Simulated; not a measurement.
# InAs (F-43m): phonons and vibrational spectra, part 2 of 2

Aim: the vibrations of InAs (F-43m), their spectra, and whether the structure is stable.

DFT PBEsol, scalar-relativistic, plane waves, PAW.

So far: The starting structure; Relaxation. The relaxed cell has a = 6.088 Å (conventional setting).

The database entry behind the starting cell differs from later determinations by our own check (about 0.4 % short), so it need not match the best structure at ambient conditions.

### 3. Tight relaxation

Phonons need a cell at rest on their own settings, so the relaxation is repeated with tight tolerances on forces and stress, using the mesh and the filling of the phonon run that follows.

The input, input.yaml:

```yaml
crystal:
  lattice:
    - [0.0, 3.0438608804, 3.0438608804]
    - [3.0438608804, 0.0, 3.0438608804]
    - [3.0438608804, 3.0438608804, 0.0]
  atoms:
    - { symbol: In, position: [0.0, 0.0, 0.0] }
    - { symbol: As, position: [0.25, 0.25, 0.25] }
kpoints:
  mp_grid: { grid: [14, 14, 14] }
hamiltonian:
  xc: pbesol
scf:
  occupations: { method: methfessel_paxton, width: 0.2 }
output:
  forces: true
  stress: true
  eigenvalues: true
relax:
  adjacent_minimum: "off"
  f_tol: 0.001
  max_steps: 60
  cell: { stress_tol: 0.01 }
```

Launch:

```
$ dft run input.yaml --threads 4 --pin off --max-ram 8192MiB --backend cpu --events-out ev --progress --plain --runs-dir out
```

Numbers of over 12 decimals in the logs are rounded to 6 here.

What it wrote:

```text
[...]
Crystal: 2 atoms, lattice volume = 56.403 Å³
Basis set: ecut = 420 eV, 1067 PW (Γ), exchange–correlation on 60×60×60 points (8 copies of the dense FFT grid, shifted against one another)
Bands: 18, of which v1, the nominal top of the filled ones, is band 14 counted from 1 (13 counted from 0)
Symmetry: 24 space group operations
[...]
k-point 103: bands = [... 10 lower, -2.3288, 1.7917, 4.5765, 4.6545, 11.2360, 11.3584, 12.7887, 13.6394]
--- Relaxed structure (2 steps of the walk, 2 accepted, 1 SCFs on fresh bases) ---
[...]
cell:  # Å, volume = 56.3711 Å³
    - [0, 3.043283, 3.043283]
    - [3.043283, 0, 3.043283]
    - [3.043283, 3.043283, 0]
  atoms:
    - { symbol: In, position: [0, 0, 0] }
    - { symbol: As, position: [0.250000, 0.250000, 0.250000] }
[key lines of the parts left out:]
SCF converged after 5 iterations
Free energy (F): -10338.828555 eV
Fermi energy:    7.495892 eV
P = ⅓ Tr σ = 0.0086 GPa (0.086 kbar)
```

Run time: 5.9 s. Hardware: 4 threads of AMD EPYC 7B13 (Zen 3), shared host; peak memory 0.54 GiB.

Little changed from the start: no atom moved by 0.005 Å and no cell edge by 0.1 %.

This step gave:

| Item | Value |
| --- | --- |
| pressure | 0.008620 GPa |
| volume per atom | 28.19 Å³ |

The forces vanish by symmetry and the pressure is 0.009 GPa, within the tolerances set. The cell now holds 28.19 Å³/atom.

### 4. Zone-centre response

The zone centre is the only wavevector solved here; it holds the modes that light can see, as far as symmetry allows. No field response is asked, since the mesh shows no gap.

input.yaml, the sections that differ from step 3:

```yaml
crystal:
  lattice:
    - [0.0, 3.0432825651, 3.0432825651]
    - [3.0432825651, 0.0, 3.0432825651]
    - [3.0432825651, 3.0432825651, 0.0]
  atoms:
    - { symbol: In, position: [0.0, 0.0, 0.0] }
    - { symbol: As, position: [0.25, 0.25, 0.25] }
output:
  eigenvalues: true
phonons:
  method: dfpt
# kpoints, hamiltonian, scf: as in step 3
# relax: removed
```

What it wrote:

```text
zone centre: on kpoints.mp_grid the ground state, and the responses unless they are solved on pairs of k-points, stand on 244 of the mesh's 2744 k-points, reduced under 8 symmetry operations, with k and −k counted as one. Each operation leaves every solved displacement unchanged or reverses it
[...]
Crystal: 2 atoms, lattice volume = 56.371 Å³
Basis set: ecut = 420 eV, 1067 PW (Γ), exchange–correlation on 60×60×60 points (8 copies of the dense FFT grid, shifted against one another)
Bands: 18, of which v1, the nominal top of the filled ones, is band 14 counted from 1 (13 counted from 0)
Symmetry: 24 space group operations
k-points: 244 of 2744 (irreducible under 8 space group operations, time reversal used)
[...]
SCF iter   1: F=—  HF=-10338.836171 eV  |F-HF|=—  |Δ(HF+E_count)|=         —  Δρ=4.48e-3  dr2=1.97e-2  ethr=1.77e-3  ⟨swp⟩=5.0  Hψ=20534  notcnv=0
[...]
SCF iter   9: F=-10338.828555 eV  HF=-10338.828555 eV  |F-HF|=1.82e-12  |Δ(HF+E_count)|=  2.18e-11  S|Δr|=    0.00e0  Δρ=4.01e-8  dr2=6.64e-13  ethr=1.00e-12  ⟨swp⟩=5.9  Hψ=17958  notcnv=0
SCF 1 converged in 9 iterations: F = -10338.828555 eV  dr2 = 6.64e-13
[...]
DFPT response loops at Γ: preconditioner auto → Kerker (q_TF=auto, 2.428 Å⁻¹) (partly filled bands, converged f_vac=0.092); β = 1.00, the filter's whole step (`scf.mixing.beta` (0.50) is not read by the response loops under this deck's `scf.mixing.preconditioner`; to damp them name `kerker` or `kerker_dos`, under which they read `scf.mixing.beta`, and type it under 1.00, their step now; both keys bind the ground state too); Broyden in place of MSR1
SCF converged after 9 iterations
[...]
Free energy (F): -10338.828555 eV
[...]
Internal energy: -10338.829054 eV  (E = F + TS)
E sigma→0 (E₀):  -10338.828680 eV
Entropy (-TS):   0.000499 eV (0.250 meV/atom)
Fermi energy:    7.495892 eV
[...]
--- Band table (eV; the first three rows and the last of 244) ---
  k-point 0: bands = [... 10 lower, -4.3184, 7.0624, 7.4489, 7.4489, 7.4489, 11.3086, 11.3086, 11.3086]
  k-point 1: bands = [... 10 lower, -4.2664, 6.2727, 7.3823, 7.3823, 8.0619, 11.3116, 11.4077, 11.4077]
  k-point 2: bands = [... 10 lower, -4.1146, 5.2527, 7.2121, 7.2121, 8.5111, 11.5114, 11.6520, 11.6520]
  k-point 243: bands = [... 10 lower, -2.3288, 1.7917, 4.5765, 4.6545, 11.2360, 11.3584, 12.7887, 13.6394]
--- Phonons (Γ-DFPT): 2 representative perturbations + reference, on 244 of 2744 k-points (Σ response iterations 6) ---
  k mesh reduced under 8 symmetry operations, with k and −k counted as one. Each operation leaves every solved displacement unchanged or reverses it
  ASR residual: 9.414e-5 → 0.000e0 eV/Å²; symmetrization residual: 1.116e-7 eV/Å²
  ASR residual per site (eV/Å²): 9.41e-5 4.34e-5
  Γ frequencies (cm⁻¹): 0.00 0.00 0.00 208.29 208.29 208.29
  non-analytic LO–TO correction: not included (Born effective charges unavailable; polar crystals: no LO–TO splitting at Γ)
```

Wall time 17 s (4 threads); peak memory 1.1 GiB; 63 s of CPU time.

Reading the cycles: dr2 is the Hartree energy of the density residual (eV), the measure of convergence; HF is the Harris–Foulkes estimate of the energy, which meets the free energy F at convergence.

This step gave:

| Property | Result |
| --- | --- |
| sum-rule residual before enforcement | 9.41e-5 eV/Å² |
| point group | -43m |
| highest optical mode at the zone centre (no LO-TO term) | 208.3 cm⁻¹ |
| lowest optical zone-centre mode | 208.3 cm⁻¹ |

Patterns of degenerate modes are one choice out of their space. The modes at Γ (shares of kinetic energy by element, %):

```tsv
mode	frequency (cm⁻¹)	symmetry	In %	As %
1	0.0	acoustic	61	39
2	0.0	acoustic	61	39
3	0.0	acoustic	61	39
4	208.3	T2	39	61
5	208.3	T2	39	61
6	208.3	T2	39	61
```

Displacements in mode 6 (208.3 cm⁻¹), the largest set to 1:
```
In1  0.00  0.00 -0.65
As2  0.00 -0.01  1.00
```

Before it was imposed, the acoustic sum rule was missed by 9.4e-5 eV/Å². Small misses are needed for a sound result but don't prove that mesh and cutoff are converged. The lowest optical mode is real, 208 cm⁻¹.

### 5. Results

| Item | Value |
| --- | --- |
| space group after relaxation (within 0.01 Å) | F-43m |
| volume per atom | 28.2 Å³ |
| electronic character | no gap on this mesh |
| highest optical mode at the zone centre (no LO-TO term) | 208 cm⁻¹ |
| lowest optical zone-centre mode | 208 cm⁻¹ |
| imaginary modes at Γ (the only wavevector solved) | none |

**Reading.** The structure is stable against zone-centre distortions, since no mode there is imaginary; other wavevectors were not solved, so zone-boundary instabilities are untested. The optical modes at Γ form one degenerate level at 208 cm⁻¹. No dispersion was computed. Where the functional closes the gap at Γ, the partly filled states at that one point of a Γ-centred mesh soften the zone-centre modes by up to a few per cent. With no gap, or one that is small against the smearing, the frequencies hang on the k mesh and the smearing, most of all near Kohn anomalies. A semilocal functional can close a gap that the real compound would have, so the metallic treatment may be an artefact of the level. These are harmonic frequencies at zero temperature: anharmonic shifts, linewidths and thermal expansion are left out.

[Logs are printed without paths, hosts, clocks, repeated set-up lines and the standing remarks that a program may print on its own settings, such as how far it seeks lower states.]

[Hosts, paths, dates, database ids (printed as entryN), source tags and the programs' standing remarks are cut or masked in the printed files.]
